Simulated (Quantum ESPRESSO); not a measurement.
## Monolayer T-TaSe2: surface electronic structure

How far below the vacuum do the levels of monolayer T-TaSe2 lie, and where along the normal do they sit? The plain 1×1 cell leaves out the charge-density wave that the real sheet forms. Spin–orbit coupling is left out of the bands unless a step names it.

Calculated with Quantum ESPRESSO 7.5; DFT, PBEsol, plane waves, ultrasoft GBRV pseudopotentials, scalar-relativistic.

### Step 1. The starting structure

It takes space group R3m (No. 160, trigonal). Conventional cell: a = 3.493 Å, b = 3.493 Å, c = 39.685 Å, α = 90.00°, β = 90.00°, γ = 120.00°. Ta has 6 Se at 2.61 Å nearest. Nearest to Ta lie 6 Se at 2.60 Å. Nearest to Se lie 3 Ta at 2.61 Å. Nearest to Se lie 3 Ta at 2.60 Å. Nearest to Se lie 3 Ta at 2.60 Å. Farther neighbours and most contacts between anions are not listed.

### Step 2. The crystal that the slab is cut from

The crystal itself, as given and without relaxation, is the reference for what the surface changes.

The input, scf.in:

```
&control
  calculation = 'scf'
  prefix = 'pes'
  outdir = './tmp'
  pseudo_dir = './pp'
  tprnfor = .true.
  tstress = .true.
/
&system
  ibrav = 0
  nat = 6
  ntyp = 2
  ecutwfc = 40.0
  ecutrho = 200.0
  occupations = 'smearing'
  nbnd = 29
  smearing = 'fd'
  degauss = 0.00367
/
&electrons
  conv_thr = 6e-09
  mixing_beta = 0.5
  electron_maxstep = 120
/
ATOMIC_SPECIES
Ta 180.9479 ta_pbesol_v1.uspp.F.UPF
Se 78.9710 se_pbesol_v1.uspp.F.UPF
CELL_PARAMETERS angstrom
 1.746485448 1.008333843 13.228298762
 -1.746485448 1.008333843 13.228298762
 0.000000000 -2.016667687 13.228298762
ATOMIC_POSITIONS crystal
Ta 0.083198770 0.083198770 0.083198770
Ta 0.916730940 0.916730940 0.916730940
Se 0.374826400 0.374826400 0.374826400
Se 0.208874180 0.208874180 0.208874180
Se 0.458372800 0.458372800 0.458372800
Se 0.624596920 0.624596920 0.624596920
K_POINTS automatic
8 8 8 0 0 0
```

Launch:

```bash
$ OMP_NUM_THREADS=1 mpirun -n 8 pw.x -nk 8 -in scf.in > scf.out
```

The log of the run:

```text
Program PWSCF v.7.5 starts

     This program is part of the open-source Quantum ESPRESSO suite
     for quantum simulation of materials; please cite
         "P. Giannozzi et al., J. Phys.:Condens. Matter 21 395502 (2009);
         "P. Giannozzi et al., J. Phys.:Condens. Matter 29 465901 (2017);
         "P. Giannozzi et al., J. Chem. Phys. 152 154105 (2020);
          URL
     in publications or presentations arising from this work. More details at

     Parallel version (MPI & OpenMP), running on       8 processor cores
     Number of MPI processes:                 8
     Threads/MPI process:                     1

     MPI processes distributed on     1 nodes
     86325 MiB available memory on the printing compute node when the environment starts

     Current dimensions of program PWSCF are:
     Max number of different atomic species (ntypx) = 10
     Max number of k-points (npk) =  40000
     Max angular momentum in pseudopotentials (lmaxx) =  4
     Message from routine setup:
     using ibrav=0 with symmetry is DISCOURAGED, use correct ibrav instead

     K-points division:     npool     =       8
     Subspace diagonalization in iterative solution of the eigenvalue problem:
     a serial algorithm will be used

     G-vector sticks info
     --------------------
     sticks:   dense  smooth     PW     G-vecs:    dense   smooth      PW
     Sum        2619    2113    699                45065    32225    6171

     Using Slab Decomposition

     bravais-lattice index     =            0
     lattice parameter (alat)  =      25.2867  a.u.
     unit-cell volume          =     943.2377 (a.u.)^3
     number of atoms/cell      =            6
     number of atomic types    =            2
     number of electrons       =        50.00
     number of Kohn-Sham states=           29
     kinetic-energy cutoff     =      40.0000  Ry
     charge density cutoff     =     200.0000  Ry
     scf convergence threshold =      6.0E-09
     mixing beta               =       0.5000
     number of iterations used =            8  plain     mixing
     Exchange-correlation= SLA  PW   PSX  PSC
                           (   1   4  10   8   0   0   0)

     celldm(1)=  25.286685  celldm(2)=   0.000000  celldm(3)=   0.000000
     celldm(4)=   0.000000  celldm(5)=   0.000000  celldm(6)=   0.000000

     crystal axes: (cart. coord. in units of alat)
               a(1) = (   0.130518   0.075355   0.988578 )
               a(2) = (  -0.130518   0.075355   0.988578 )
               a(3) = (   0.000000  -0.150710   0.988578 )

     reciprocal axes: (cart. coord. in units 2 pi/alat)
               b(1) = (  3.830876  2.211757  0.337185 )
               b(2) = ( -3.830876  2.211757  0.337185 )
               b(3) = (  0.000000 -4.423514  0.337185 )

     PseudoPot. # 1 for Ta read from file:
     ./pp/ta_pbesol_v1.uspp.F.UPF
     Pseudo is Ultrasoft + core correction, Zval = 13.0
     Generated by new atomic code, or converted to UPF format
     Using radial grid of  921 points,  7 beta functions with:
                l(1) =   0
                l(2) =   0
                l(3) =   1
                l(4) =   1
                l(5) =   2
                l(6) =   2
                l(7) =   3
     Q(r) pseudized with  6 coefficients,  rinner =    1.300   1.300   1.300
                                                       1.300   1.300   1.300
                                                       1.300

     PseudoPot. # 2 for Se read from file:
     ./pp/se_pbesol_v1.uspp.F.UPF
     Pseudo is Ultrasoft + core correction, Zval =  6.0
     Generated by new atomic code, or converted to UPF format
     Using radial grid of  877 points,  6 beta functions with:
                l(1) =   0
                l(2) =   0
                l(3) =   1
                l(4) =   1
                l(5) =   2
                l(6) =   2
     Q(r) pseudized with  8 coefficients,  rinner =    1.300   1.300   1.300
                                                       1.300   1.300

     atomic species   valence    mass     pseudopotential
     Ta               13.00   180.94790     Ta( 1.00)
     Se                6.00    78.97100     Se( 1.00)

      6 Sym. Ops. (no inversion) found

   Cartesian axes

     site n.     atom                  positions (alat units)
         1        Ta     tau(   1) = (   0.0000000  -0.0000000   0.2467454  )
         2        Ta     tau(   2) = (   0.0000000  -0.0000000   2.7187803  )
         3        Se     tau(   3) = (  -0.0000000  -0.0000000   1.1116355  )
         4        Se     tau(   4) = (  -0.0000000  -0.0000000   0.6194653  )
         5        Se     tau(   5) = (   0.0000000  -0.0000000   1.3594119  )
         6        Se     tau(   6) = (  -0.0000000  -0.0000000   1.8523884  )

     number of k points=    65  Fermi-Dirac smearing, width (Ry)=  0.0037
                       cart. coord. in units 2pi/alat
        k(    1) = (   0.0000000   0.0000000   0.0000000), wk =   0.0039062
        k(    2) = (   0.0000000  -0.5529393   0.0421481), wk =   0.0234375
        k(    3) = (   0.0000000  -1.1058786   0.0842962), wk =   0.0234375
        k(    4) = (   0.0000000  -1.6588178   0.1264442), wk =   0.0234375
        k(    5) = (   0.0000000   2.2117571  -0.1685923), wk =   0.0117188
        k(    6) = (  -0.4788595  -0.2764696   0.0842962), wk =   0.0234375
        k(    7) = (  -0.4788595  -0.8294089   0.1264442), wk =   0.0468750
        k(    8) = (  -0.4788595  -1.3823482   0.1685923), wk =   0.0468750
        k(    9) = (  -0.4788595   2.4882268  -0.1264442), wk =   0.0468750
        k(   10) = (  -0.4788595   1.9352875  -0.0842962), wk =   0.0468750
        k(   11) = (  -0.4788595   1.3823482  -0.0421481), wk =   0.0468750
        k(   12) = (  -0.4788595   0.8294089   0.0000000), wk =   0.0234375
        k(   13) = (  -0.9577189  -0.5529393   0.1685923), wk =   0.0234375
        k(   14) = (  -0.9577189  -1.1058786   0.2107404), wk =   0.0468750
        k(   15) = (  -0.9577189   2.7646964  -0.0842962), wk =   0.0468750
        k(   16) = (  -0.9577189   2.2117571  -0.0421481), wk =   0.0468750
[...]
k(   58) = (   2.8731568   0.5529393  -0.1685923), wk =   0.0234375
        k(   59) = (   2.3942973   1.3823482  -0.1685923), wk =   0.0234375
        k(   60) = (  -0.0000000   0.0000000   0.3793327), wk =   0.0078125
        k(   61) = (  -0.0000000   3.8705750   0.0842962), wk =   0.0234375
        k(   62) = (  -0.0000000   3.3176357   0.1264442), wk =   0.0234375
        k(   63) = (   3.3520162   1.9352875  -0.2107404), wk =   0.0234375
[...]
8.8041   9.0055   9.7272  10.3260  11.4083

          k =-0.9577-0.5529 0.1686 (  4031 PWs)   bands (ev):

[...]
8.3326   8.6673  10.2022  10.3500  11.5494

          k =-0.9577-1.1059 0.2107 (  4026 PWs)   bands (ev):

[...]
8.5676   8.8605   9.9165  10.9228  11.4114

          k =-0.9577 2.7647-0.0843 (  4034 PWs)   bands (ev):

[...]
8.8485   9.5608   9.8187  11.1365  11.3550

          k =-0.9577 2.2118-0.0421 (  4027 PWs)   bands (ev):

[...]
9.1877   9.5391  10.5263  10.5410  10.9749

          k =-0.9577 1.6588 0.0000 (  4039 PWs)   bands (ev):

[...]
k =-1.4366-0.8294 0.2529 (  4021 PWs)   bands (ev):

[...]
k =-1.4366 3.0412-0.0421 (  4025 PWs)   bands (ev):

[...]
k =-1.4366 2.4882 0.0000 (  4020 PWs)   bands (ev):

[...]
k = 1.9154 1.1059-0.3372 (  4018 PWs)   bands (ev):

[...]
k = 0.0000 0.0000 0.1264 (  4068 PWs)   bands (ev):

[...]
k = 0.0000-0.5529 0.1686 (  4050 PWs)   bands (ev):

[...]
k = 0.0000-1.1059 0.2107 (  4023 PWs)   bands (ev):

[...]
k = 0.0000 2.7647-0.0843 (  4021 PWs)   bands (ev):

[...]
k = 0.0000 2.2118-0.0421 (  4003 PWs)   bands (ev):

[...]
k = 0.0000 1.6588 0.0000 (  4023 PWs)   bands (ev):

[...]
k = 0.0000 1.1059 0.0421 (  4035 PWs)   bands (ev):

[...]
k =-0.4789-0.2765 0.2107 (  4058 PWs)   bands (ev):

[...]
k =-0.4789-0.8294 0.2529 (  4028 PWs)   bands (ev):

[...]
k =-0.4789 3.0412-0.0421 (  4017 PWs)   bands (ev):

[...]
k =-0.4789 2.4882 0.0000 (  4025 PWs)   bands (ev):

[...]
k =-0.4789 1.9353 0.0421 (  4028 PWs)   bands (ev):

[...]
k =-0.4789 1.3823 0.0843 (  4023 PWs)   bands (ev):

[...]
k =-0.9577-0.5529 0.2950 (  4028 PWs)   bands (ev):

[...]
k =-0.9577 3.3176 0.0000 (  4021 PWs)   bands (ev):

[...]
k =-0.9577 2.7647 0.0421 (  4027 PWs)   bands (ev):

[...]
k =-0.9577 2.2118 0.0843 (  4024 PWs)   bands (ev):

[...]
k =-0.9577 1.6588 0.1264 (  4037 PWs)   bands (ev):

[...]
k = 2.3943 1.3823-0.2950 (  4022 PWs)   bands (ev):

[...]
k = 2.3943 0.8294-0.2529 (  4023 PWs)   bands (ev):

[...]
k = 2.3943 0.2765-0.2107 (  4025 PWs)   bands (ev):

[...]
k = 2.3943-0.2765-0.1686 (  4030 PWs)   bands (ev):

[...]
k = 1.9154 1.1059-0.2107 (  4010 PWs)   bands (ev):

[...]
k = 1.9154 0.5529-0.1686 (  4026 PWs)   bands (ev):

[...]
k = 1.4366 0.8294-0.1264 (  4020 PWs)   bands (ev):

[...]
k = 0.0000 0.0000 0.2529 (  4067 PWs)   bands (ev):

[...]
k = 0.0000-0.5529 0.2950 (  4061 PWs)   bands (ev):

[...]
k = 0.0000 3.3176 0.0000 (  4035 PWs)   bands (ev):

[...]
k = 0.0000 2.7647 0.0421 (  4024 PWs)   bands (ev):

[...]
k = 0.0000 2.2118 0.0843 (  3998 PWs)   bands (ev):

[...]
k =-0.4789-0.2765 0.3372 (  4069 PWs)   bands (ev):

[...]
k =-0.4789 3.5941 0.0421 (  4033 PWs)   bands (ev):

[...]
k =-0.4789 3.0412 0.0843 (  4019 PWs)   bands (ev):

[...]
k =-0.4789 2.4882 0.1264 (  4022 PWs)   bands (ev):

[...]
k = 2.8732 1.6588-0.2529 (  4039 PWs)   bands (ev):

[...]
k = 2.8732 1.1059-0.2107 (  4022 PWs)   bands (ev):

[...]
k = 2.8732 0.5529-0.1686 (  4038 PWs)   bands (ev):

[...]
8.8523   9.5592   9.7848  11.1375  11.4408

          k = 2.3943 1.3823-0.1686 (  4009 PWs)   bands (ev):

[...]
7.8384   8.2970  10.6920  10.8795  11.6085

          k =-0.0000 0.0000 0.3793 (  4070 PWs)   bands (ev):

[...]
8.8902   8.8902   9.2146   9.6839  11.8349

          k =-0.0000 3.8706 0.0843 (  4065 PWs)   bands (ev):

[...]
8.8490   9.3701   9.7553   9.9208  11.6166

          k =-0.0000 3.3176 0.1264 (  4039 PWs)   bands (ev):

[...]
8.2757   8.6796  10.3388  10.3494  11.5591

          k = 3.3520 1.9353-0.2107 (  4059 PWs)   bands (ev):

[...]
-5.6567  -5.1276  -4.6153  -3.9999   2.9986   3.4295   4.9604   5.6611
     6.0309   6.6412   6.8610   6.8956   7.0398   7.4289   7.7273   7.7877
     8.8573   9.3688   9.7553   9.9235  11.6191

          k = 3.3520 1.3823-0.1686 (  4028 PWs)   bands (ev):

   -60.0922 -59.3998 -26.5863 -26.5366 -26.4819 -25.8651 -25.8338 -25.8157
    -5.2905  -4.8055  -4.5062  -3.8577   3.4618   3.7577   4.5367   5.1704
     5.3553   6.0044   6.2039   6.5657   6.6359   7.0253   7.2563   7.7861
     8.8882   9.0002   9.6893  10.4683  11.2847

          k = 0.0000 0.0000-0.5058 (  4064 PWs)   bands (ev):

   -60.0950 -59.4025 -26.5168 -26.5168 -26.4967 -25.8481 -25.7963 -25.7963
    -5.8567  -5.3084  -4.6717  -4.0790   2.7481   3.2035   5.5712   5.5712
     6.4993   6.7007   6.7007   7.1066   7.7542   7.7542   8.6552   8.6552
     8.8902   8.8902   9.2675   9.6682  11.8356

     the Fermi energy is     8.7625 ev

!    total energy              =    -457.07547907 Ry
     estimated scf accuracy    <          5.1E-09 Ry
     smearing contrib. (-TS)   =      -0.00347579 Ry
     internal energy E=F+TS    =    -457.07200328 Ry

     The total energy is F=E-TS. E is the sum of the following terms:
     one-electron contribution =    -144.43024722 Ry
     hartree contribution      =      89.38701991 Ry
     xc contribution           =    -201.63081952 Ry
     ewald contribution        =    -200.39795644 Ry

     convergence has been achieved in  15 iterations

     negative rho (up, down):  1.956E-01 0.000E+00

     Forces acting on atoms (cartesian axes, Ry/au):

     atom    1 type  1   force =    -0.00000000   -0.00000000   -0.00012629
     atom    2 type  1   force =    -0.00000000    0.00000000    0.00086616
     atom    3 type  2   force =    -0.00000000    0.00000000    0.00618885
     atom    4 type  2   force =    -0.00000000    0.00000000   -0.00173329
     atom    5 type  2   force =     0.00000000   -0.00000000   -0.00645626
     atom    6 type  2   force =     0.00000000    0.00000000    0.00126084

     Total force =     0.009238     Total SCF correction =     0.000217

     Computing stress (Cartesian axis) and pressure

     negative rho (up, down):  1.956E-01 0.000E+00
          total   stress  (Ry/bohr**3)                   (kbar)     P=      -35.44
  -0.00028543  -0.00000000   0.00000000          -41.99       -0.00        0.00
  -0.00000000  -0.00028543  -0.00000000           -0.00      -41.99       -0.00
   0.00000000  -0.00000000  -0.00015195            0.00       -0.00      -22.35

     XML data file, charge density, pseudopotentials, collected wavefunctions

     Called by init_run:

     Called by electrons:

     Called by c_bands:

     Called by *egterg:

     Called by h_psi:
                                        0.00s GPU  (     698 calls)

     General routines

     Parallel routines

=------------------------------------------------------------------------------=
   JOB DONE.
=------------------------------------------------------------------------------=
```

The job ended after 7.3 min (8 MPI ranks of Arm Neoverse V2, shared host; 58 min of CPU time).

This step gave:

```yaml
free_energy: -6218.8287 eV
fermi_energy: 8.763 eV
pressure: -3.544 GPa
```

At this lattice the functional leaves a pressure of -3.5 GPa, which narrows the bands against the functional's own equilibrium.

The run ends at a pressure of -3.54 GPa, with forces up to 0.17 eV/Å.

(Part 1 of 7 ends here.)

[Logs are printed without paths, hosts, clocks, repeated set-up lines and the standing remarks that a program may print on its own settings, such as how far it seeks lower states.]

[Hosts, paths, dates, database ids (printed as entryN), source tags and the programs' standing remarks are cut or masked in the printed files.]

[Maps of the electrostatic potential energy from the unnamed code leave out the sawtooth potential of an applied field or a dipole correction, so their vacuum need not be flat; work functions include it.]
